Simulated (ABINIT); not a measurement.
# CaS (Oldhamite): G0W0 in ABINIT against the wavefunction cutoff in GW

Aim: move the wavefunction cutoff in GW of a G0W0 run on CaS (Oldhamite) over a wide range.

Method: LDA and many-body steps on it, plane waves, in ABINIT 10.8.3.

The database entry behind the starting cell differs from later determinations by our own check (0.1 to 0.3 % short, probably kX units), so it need not match the best structure at ambient conditions.

## Step 1: Starting point

Symmetry: Fm-3m, No. 225, cubic system. The conventional cell has a = 5.686 Å, b = 5.686 Å, c = 5.686 Å, α = 90.00°, β = 90.00°, γ = 90.00°. Nearest to Ca lie 6 S at 2.84 Å. Nearest to S lie 6 Ca at 2.84 Å. Farther neighbours and most contacts between anions are not listed.

The cell and positions come from the Crystallography Open Database and are kept as given unless a step says otherwise.

## Step 2: Screening, 4×4×4 mesh, 34 bands, screening to 106.1 eV

This step: ABINIT 10.8.3; RPA screening on LDA, plane waves, norm-conserving pseudopotentials.

The RPA dielectric matrix is built and inverted for each q.

run.abi

```
acell 3*1.0 Angstrom
rprim 
  -0.000000000000 2.843000000000 2.843000000000
  2.843000000000 -0.000000000000 2.843000000000
  2.843000000000 2.843000000000 -0.000000000000
ntypat 2
znucl 20 16
natom 2
typat 1 2
xred 
  0.000000000000 0.000000000000 0.000000000000
  0.500000000000 0.500000000000 0.500000000000
pp_dirpath "pseudos"
pseudos "Ca.upf, S.upf"
ecut 30
ngkpt 4 4 4
nshiftk 1
shiftk 0 0 0
kptopt 1
chksymbreak 0
istwfk *1
occopt 1
irdwfk 1
optdriver 3
nband 34
ecuteps 3.9
inclvkb 2
awtr 1
symchi 1
ecutwfn 9
indata_prefix "in"
outdata_prefix "out"
tmpdata_prefix "tmp"
```

Started as:

```
OMP_NUM_THREADS=1 mpirun -n 4 abinit run.abi > log
```

The program printed:

```text
.Version 10.8.3 of ABINIT. v10.8.2 released Aug 2026.

 Symmetries : space group Fm -3 m (#225); Bravais cF (face-center cubic)
[... echo of the input left out ...]
== DATASET  1 ==================================================================
-   mpi_nproc: 4, omp_nthreads: 1 (-1 if OMP is not activated)

--- !DatasetInfo
iteration_state: {dtset: 1, }
dimensions: {natom: 2, nkpt: 8, mband: 34, nsppol: 1, nspinor: 1, nspden: 1, mpw: 415, }
cutoff_energies: {ecut:   9.0, pawecutdg:  -1.0, }
electrons: {nelect:   1.60000000E+01, charge:   0.00000000E+00, occopt:   1.00000000E+00, tsmear:   1.00000000E-02, }

 SCREENING: Calculation of the susceptibility and dielectric matrices

 Based on a program developped by R.W. Godby, V. Olevano, G. Onida, and L. Reining.
 Incorporated in ABINIT by V. Olevano, G.-M. Rignanese, and M. Torrent.
.Using double precision arithmetic ; gwpc =  8

[... cell and pseudopotentials left out ...]
--------------------------------------------------------------------------------

 ==== K-mesh for the wavefunctions ====
 Number of points in the irreducible wedge :     8
[... list of points left out ...]
 Together with 48 symmetry operations and time-reversal symmetry
 yields    64 points in the full Brillouin Zone.

 ==== Q-mesh for the screening function ====
 Number of points in the irreducible wedge :     8
[... list of points left out ...]
 Together with 48 symmetry operations and time-reversal symmetry
 yields    64 points in the full Brillouin Zone.

 setmesh: FFT mesh size selected  =    18x   18x   18
          total number of points  =         5832

 vcoul_init : cutoff-mode = AUXILIARY_FUNCTION
 q-points for optical limit:   1
     1)      0.000010    0.000020    0.000030

- screening: taking advantage of time-reversal symmetry
- Maximum band index for partially occupied states nbvw = 8
- Remaining bands to be divided among processors   nbcw = 26
- Number of bands treated by each node ~6

 Number of electrons calculated from density =   15.9583; Expected =   16.0000
 average of density, n =  0.051455
 r_s =    1.6679
 omega_plasma =   21.8811 [eV]

 calculating chi0 at frequencies [eV] :
  1    0.000000E+00    0.000000E+00
  2    0.000000E+00    2.188114E+01

--------------------------------------------------------------------------------
  q-point number  1        q = ( 0.000000, 0.000000, 0.000000) [r.l.u.]
--------------------------------------------------------------------------------
[... chi0 elements left out ...]
 For q-point:  0.000010 0.000020 0.000030
  dielectric constant =   5.4697
  dielectric constant without local fields =   6.3999

  Average fulfillment of the sum rule on Im[epsilon] for q-point    1 :     46.00  [%]
[... wings left out ...]
  q-point number  2        q = ( 0.250000, 0.000000, 0.000000) [r.l.u.]
--------------------------------------------------------------------------------
[... chi0 elements left out ...]
  Average fulfillment of the sum rule on Im[epsilon] for q-point    2 :     66.76  [%]

 [... 6 further q-points ...]
```

Elapsed: 5.8 s, on 4 MPI ranks of Arm Neoverse N1, shared host; peak memory 0.26 GiB.

Numbers from this step:

```yaml
eps_infinity_with_local_fields_on_this_mesh_along_the_program_s_q_direction: 5.470
the_same_without_local_fields: 6.400
plasma_frequency: 21.88 eV
plane_waves_in_the_screening_matrix: 113
```

Local fields lower ε∞ by 15 %. On a Γ-centred mesh this coarse the value itself is usually too large, while a short band sum pulls it down.

## Step 3: 9 Ha

This step: G0W0 on LDA, plane waves, norm-conserving pseudopotentials.

run.abi: that of step 2 with these lines changed.

```diff
@@ -23,8 +23,17 @@
 irdwfk 1
-optdriver 3
+optdriver 4
 nband 34
+gwcalctyp 0
+ecutsigx 9
+symsigma 1
+nkptgw 2
+kptgw 
+  0.0000000000 0.0000000000 0.0000000000
+  0.5000000000 0.5000000000 0.0000000000
+bdgw 
+  6 12
+  7 10
 ecuteps 3.9
-inclvkb 2
-awtr 1
-symchi 1
+irdscr 1
+ppmodel 1
 ecutwfn 9
```

The program printed:

```text
.Version 10.8.3 of ABINIT. v10.8.2 released Aug 2026.

 Symmetries : space group Fm -3 m (#225); Bravais cF (face-center cubic)
[... echo of the input left out ...]
== DATASET  1 ==================================================================
-   mpi_nproc: 4, omp_nthreads: 1 (-1 if OMP is not activated)

--- !DatasetInfo
iteration_state: {dtset: 1, }
dimensions: {natom: 2, nkpt: 8, mband: 34, nsppol: 1, nspinor: 1, nspden: 1, mpw: 415, }
cutoff_energies: {ecut:   9.0, pawecutdg:  -1.0, }
electrons: {nelect:   1.60000000E+01, charge:   0.00000000E+00, occopt:   1.00000000E+00, tsmear:   1.00000000E-02, }

 SIGMA: Calculation of the GW corrections

 Based on a program developped by R.W. Godby, V. Olevano, G. Onida, and L. Reining.
 Incorporated in ABINIT by V. Olevano, G.-M. Rignanese, and M. Torrent.
.Using double precision arithmetic ; gwpc =  8

[... cell and pseudopotentials left out ...]
--------------------------------------------------------------------------------

 ==== K-mesh for the wavefunctions ====
 Number of points in the irreducible wedge :     8
[... list of points left out ...]
 Together with 48 symmetry operations and time-reversal symmetry
 yields    64 points in the full Brillouin Zone.

 ==== Q-mesh for screening function ====
 Number of points in the irreducible wedge :     8
[... list of points left out ...]
 Together with 48 symmetry operations and time-reversal symmetry
 yields    64 points in the full Brillouin Zone.

 vcoul_init : cutoff-mode = AUXILIARY_FUNCTION
 q-points for optical limit:   1
     1)      0.000010    0.000020    0.000030
 setmesh: FFT mesh size selected  =    24x   24x   24
          total number of points  =        13824

 Number of electrons calculated from density =   15.9583; Expected =   16.0000
 average of density, n =  0.051455
 r_s =    1.6679
 omega_plasma =   21.8811 [eV]

 === KS Band Gaps ===
  >>>> For spin  1
   Minimum direct gap =   2.9650 [eV], located at k-point      :   0.5000  0.5000  0.0000
   Fundamental gap    =   2.1409 [eV], Top of valence bands at :   0.0000  0.0000  0.0000
                                       Bottom of conduction at :   0.5000  0.5000  0.0000
 SIGMA fundamental parameters:
 PLASMON POLE MODEL  1
 number of plane-waves for SigmaX                  411
 number of plane-waves for SigmaC and W            113
 number of plane-waves for wavefunctions           411
 number of bands                                    34
 number of independent spin polarizations            1
 number of spinorial components                      1
 number of k-points in IBZ                           8
 number of q-points in IBZ                           8
 number of symmetry operations                      48
 number of k-points in BZ                           64
 number of q-points in BZ                           64
 number of frequencies for dSigma/dE                 9
 frequency step for dSigma/dE [eV]                0.25
 number of omega for Sigma on real axis              0
 max omega for Sigma on real axis  [eV]           0.00
 zcut for avoiding poles [eV]                     0.10

 EPSILON^-1 parameters (SCR file):
 dimension of the eps^-1 matrix on file            113
 dimension of the eps^-1 matrix used               113
 number of plane-waves for wavefunctions           411
 number of bands                                    34
 number of q-points in IBZ                           8
 number of frequencies                               2
 number of real frequencies                          1
 number of imag frequencies                          1

 matrix elements of self-energy operator (all in [eV])

 Perturbative Calculation

--- !SelfEnergy_ee
iteration_state: {dtset: 1, }
kpoint     : [   0.000,    0.000,    0.000, ]
spin       : 1
KS_gap     :    3.902
QP_gap     :    5.436
Delta_QP_KS:    1.534
data: !SigmaeeData |
     Band     E0 <VxcDFT>   SigX SigC(E0)      Z dSigC/dE  Sig(E)    E-E0       E
        6   4.004 -13.005 -16.066   2.404   0.788  -0.270 -13.523  -0.517   3.486
        7   4.004 -13.005 -16.066   2.404   0.788  -0.270 -13.523  -0.517   3.486
        8   4.004 -13.005 -16.066   2.404   0.788  -0.270 -13.523  -0.517   3.486
        9   7.906  -9.751  -4.963  -3.548   0.820  -0.220  -8.735   1.016   8.922
       10   7.968 -11.917  -5.799  -3.593   0.818  -0.223  -9.852   2.065  10.032
       11   7.968 -11.917  -5.799  -3.593   0.818  -0.223  -9.852   2.065  10.032
       12   7.968 -11.917  -5.799  -3.593   0.818  -0.223  -9.852   2.065  10.032

--- !SelfEnergy_ee
iteration_state: {dtset: 1, }
kpoint     : [   0.500,    0.500,    0.000, ]
spin       : 1
KS_gap     :    2.965
QP_gap     :    5.070
Delta_QP_KS:    2.105
data: !SigmaeeData |
     Band     E0 <VxcDFT>   SigX SigC(E0)      Z dSigC/dE  Sig(E)    E-E0       E
        7   3.180 -12.571 -15.931   2.588   0.785  -0.273 -13.177  -0.606   2.574
        8   3.180 -12.571 -15.931   2.588   0.785  -0.273 -13.177  -0.606   2.574
        9   6.144 -10.196  -5.184  -3.194   0.824  -0.213  -8.697   1.499   7.643
       10   9.468 -14.319  -7.496  -3.533   0.815  -0.226 -11.636   2.683  12.150

== END DATASET(S) ==============================================================
================================================================================

 -outvars: echo values of variables after computation  --------
           etotal      0.0000000000E+00
            nband          34
             nkpt           8
          spgroup         225
 [... the other variables as echoed above ...]

 Calculation completed.
```

Elapsed: 4.3 s, on 4 MPI ranks; peak memory 0.29 GiB; 16 s of CPU time.

Numbers from this step:

```yaml
g0w0_gap_on_the_points_computed: 4.157 eV
starting_gap_on_the_mesh: 2.141 eV
k_of_the_valence_top: 0, 0, 0
k_of_the_conduction_bottom: 0.5, 0.5, 0
z_at_the_valence_top: 0.788
z_at_the_conduction_bottom: 0.824
least_direct_g0w0_gap_on_the_computed_points: 5.069 eV
```

## Step 4: Screening, 4×4×4 mesh, 34 bands, screening to 106.1 eV

This step: RPA screening on LDA, plane waves, norm-conserving pseudopotentials.

run.abi: that of step 3 with these lines changed.

```diff
@@ -23,18 +23,9 @@
 irdwfk 1
-optdriver 4
+optdriver 3
 nband 34
-gwcalctyp 0
-ecutsigx 9
-symsigma 1
-nkptgw 2
-kptgw 
-  0.0000000000 0.0000000000 0.0000000000
-  0.5000000000 0.5000000000 0.0000000000
-bdgw 
-  6 12
-  7 10
 ecuteps 3.9
-irdscr 1
-ppmodel 1
-ecutwfn 9
+inclvkb 2
+awtr 1
+symchi 1
+ecutwfn 15
 indata_prefix "in"
```

The program printed:

```text
.Version 10.8.3 of ABINIT. v10.8.2 released Aug 2026.

 Symmetries : space group Fm -3 m (#225); Bravais cF (face-center cubic)
[... echo of the input left out ...]
== DATASET  1 ==================================================================
-   mpi_nproc: 4, omp_nthreads: 1 (-1 if OMP is not activated)

--- !DatasetInfo
iteration_state: {dtset: 1, }
dimensions: {natom: 2, nkpt: 8, mband: 34, nsppol: 1, nspinor: 1, nspden: 1, mpw: 878, }
cutoff_energies: {ecut:  15.0, pawecutdg:  -1.0, }
electrons: {nelect:   1.60000000E+01, charge:   0.00000000E+00, occopt:   1.00000000E+00, tsmear:   1.00000000E-02, }

 SCREENING: Calculation of the susceptibility and dielectric matrices

 Based on a program developped by R.W. Godby, V. Olevano, G. Onida, and L. Reining.
 Incorporated in ABINIT by V. Olevano, G.-M. Rignanese, and M. Torrent.
.Using double precision arithmetic ; gwpc =  8

[... cell and pseudopotentials left out ...]
--------------------------------------------------------------------------------

 ==== K-mesh for the wavefunctions ====
 Number of points in the irreducible wedge :     8
[... list of points left out ...]
 Together with 48 symmetry operations and time-reversal symmetry
 yields    64 points in the full Brillouin Zone.

 ==== Q-mesh for the screening function ====
 Number of points in the irreducible wedge :     8
[... list of points left out ...]
 Together with 48 symmetry operations and time-reversal symmetry
 yields    64 points in the full Brillouin Zone.

 setmesh: FFT mesh size selected  =    20x   20x   20
          total number of points  =         8000

 vcoul_init : cutoff-mode = AUXILIARY_FUNCTION
 q-points for optical limit:   1
     1)      0.000010    0.000020    0.000030

- screening: taking advantage of time-reversal symmetry
- Maximum band index for partially occupied states nbvw = 8
- Remaining bands to be divided among processors   nbcw = 26
- Number of bands treated by each node ~6

 Number of electrons calculated from density =   15.9965; Expected =   16.0000
 average of density, n =  0.051579
 r_s =    1.6665
 omega_plasma =   21.9074 [eV]

 calculating chi0 at frequencies [eV] :
  1    0.000000E+00    0.000000E+00
  2    0.000000E+00    2.190736E+01

--------------------------------------------------------------------------------
  q-point number  1        q = ( 0.000000, 0.000000, 0.000000) [r.l.u.]
--------------------------------------------------------------------------------
[... chi0 elements left out ...]
 For q-point:  0.000010 0.000020 0.000030
  dielectric constant =   5.4317
  dielectric constant without local fields =   6.3454

  Average fulfillment of the sum rule on Im[epsilon] for q-point    1 :     46.52  [%]
[... wings left out ...]
  q-point number  2        q = ( 0.250000, 0.000000, 0.000000) [r.l.u.]
--------------------------------------------------------------------------------
[... chi0 elements left out ...]
  Average fulfillment of the sum rule on Im[epsilon] for q-point    2 :     67.12  [%]

 [... 6 further q-points ...]
```

Wall time 5.8 s (4 MPI ranks); peak memory 0.28 GiB; 22 s of CPU time.

This step gave:

| Quantity | Value |
| --- | --- |
| ε∞ with local fields, on this mesh, along the program's q direction | 5.432 |
| the same without local fields | 6.345 |
| plasma frequency | 21.91 eV |
| plane waves in the screening matrix | 113 |

## Step 5: 15 Ha

The self-energy is evaluated for the states that the input lists, and the levels follow from it, in one-shot runs by the linearised quasiparticle equation.

This step: G0W0 on LDA, plane waves, norm-conserving pseudopotentials.

run.abi: that of step 4 with these lines changed.

```diff
@@ -23,8 +23,17 @@
 irdwfk 1
-optdriver 3
+optdriver 4
 nband 34
+gwcalctyp 0
+ecutsigx 15
+symsigma 1
+nkptgw 2
+kptgw 
+  0.0000000000 0.0000000000 0.0000000000
+  0.5000000000 0.5000000000 0.0000000000
+bdgw 
+  6 12
+  7 10
 ecuteps 3.9
-inclvkb 2
-awtr 1
-symchi 1
+irdscr 1
+ppmodel 1
 ecutwfn 15
```

The program printed:

```text
.Version 10.8.3 of ABINIT. v10.8.2 released Aug 2026.

 Symmetries : space group Fm -3 m (#225); Bravais cF (face-center cubic)
[... echo of the input left out ...]
== DATASET  1 ==================================================================
-   mpi_nproc: 4, omp_nthreads: 1 (-1 if OMP is not activated)

--- !DatasetInfo
iteration_state: {dtset: 1, }
dimensions: {natom: 2, nkpt: 8, mband: 34, nsppol: 1, nspinor: 1, nspden: 1, mpw: 878, }
cutoff_energies: {ecut:  15.0, pawecutdg:  -1.0, }
electrons: {nelect:   1.60000000E+01, charge:   0.00000000E+00, occopt:   1.00000000E+00, tsmear:   1.00000000E-02, }

 SIGMA: Calculation of the GW corrections

 Based on a program developped by R.W. Godby, V. Olevano, G. Onida, and L. Reining.
 Incorporated in ABINIT by V. Olevano, G.-M. Rignanese, and M. Torrent.
.Using double precision arithmetic ; gwpc =  8

[... cell and pseudopotentials left out ...]
--------------------------------------------------------------------------------

 ==== K-mesh for the wavefunctions ====
 Number of points in the irreducible wedge :     8
[... list of points left out ...]
 Together with 48 symmetry operations and time-reversal symmetry
 yields    64 points in the full Brillouin Zone.

 ==== Q-mesh for screening function ====
 Number of points in the irreducible wedge :     8
[... list of points left out ...]
 Together with 48 symmetry operations and time-reversal symmetry
 yields    64 points in the full Brillouin Zone.

 vcoul_init : cutoff-mode = AUXILIARY_FUNCTION
 q-points for optical limit:   1
     1)      0.000010    0.000020    0.000030
 setmesh: FFT mesh size selected  =    25x   25x   25
          total number of points  =        15625

 Number of electrons calculated from density =   15.9965; Expected =   16.0000
[...]
number of omega for Sigma on real axis              0
 max omega for Sigma on real axis  [eV]           0.00
 zcut for avoiding poles [eV]                     0.10

 EPSILON^-1 parameters (SCR file):
 dimension of the eps^-1 matrix on file            113
 dimension of the eps^-1 matrix used               113
 number of plane-waves for wavefunctions           869
 number of bands                                    34
 number of q-points in IBZ                           8
 number of frequencies                               2
 number of real frequencies                          1
 number of imag frequencies                          1

 matrix elements of self-energy operator (all in [eV])

 Perturbative Calculation

--- !SelfEnergy_ee
iteration_state: {dtset: 1, }
kpoint     : [   0.000,    0.000,    0.000, ]
spin       : 1
KS_gap     :    3.902
QP_gap     :    5.441
Delta_QP_KS:    1.538
data: !SigmaeeData |
     Band     E0 <VxcDFT>   SigX SigC(E0)      Z dSigC/dE  Sig(E)    E-E0       E
        6   4.004 -13.022 -16.095   2.396   0.787  -0.271 -13.555  -0.533   3.470
        7   4.004 -13.022 -16.095   2.396   0.787  -0.271 -13.555  -0.533   3.470
        8   4.004 -13.022 -16.095   2.396   0.787  -0.271 -13.555  -0.533   3.470
[...]
--- !SelfEnergy_ee
iteration_state: {dtset: 1, }
kpoint     : [   0.500,    0.500,    0.000, ]
spin       : 1
KS_gap     :    2.965
QP_gap     :    5.063
Delta_QP_KS:    2.098
data: !SigmaeeData |
     Band     E0 <VxcDFT>   SigX SigC(E0)      Z dSigC/dE  Sig(E)    E-E0       E
[...]
9   6.144 -10.473  -5.403  -3.283   0.821  -0.218  -9.006   1.467   7.611
       10   9.468 -15.009  -8.036  -3.769   0.808  -0.238 -12.421   2.588  12.055

== END DATASET(S) ==============================================================
================================================================================

 -outvars: echo values of variables after computation  --------
           etotal      0.0000000000E+00
            nband          34
             nkpt           8
          spgroup         225
 [... the other variables as echoed above ...]

 Calculation completed.
```

Elapsed: 4.4 s, on 4 MPI ranks; peak memory 0.33 GiB.

Numbers from this step:

```yaml
g0w0_gap_on_the_points_computed: 4.141 eV
starting_gap_on_the_mesh: 2.141 eV
k_of_the_valence_top: 0, 0, 0
k_of_the_conduction_bottom: 0.5, 0.5, 0
z_at_the_valence_top: 0.787
z_at_the_conduction_bottom: 0.821
least_direct_g0w0_gap_on_the_computed_points: 5.062 eV
```

The gap on the mesh goes from 2.14 eV to 4.14 eV, a correction of +2.00 eV.

(Continued in part 2 of 2.)

[Paths, hosts, dates, memory and timing lines, banners, echoed tables and standing remarks are left out of the program output.]

[Logs are printed without paths, hosts, clocks, repeated set-up lines and the standing remarks that a program may print on its own settings, such as how far it seeks lower states.]

[Runs of the session that timed out or met a known fault of the program may be left out.]

[Hosts, paths, dates, database ids (printed as entryN), source tags and the programs' standing remarks are cut or masked in the printed files.]

[G0W0 gaps are taken among the corrected bands and points alone; a level outside them can change the order at an edge.]

[Where the unnamed code stands beside ABINIT at settings called matched, ABINIT's density can come from a denser mesh and the files from another edition; pairs whose starting gaps differed by over 0.03 eV were left out, so agreement reads better than it is.]
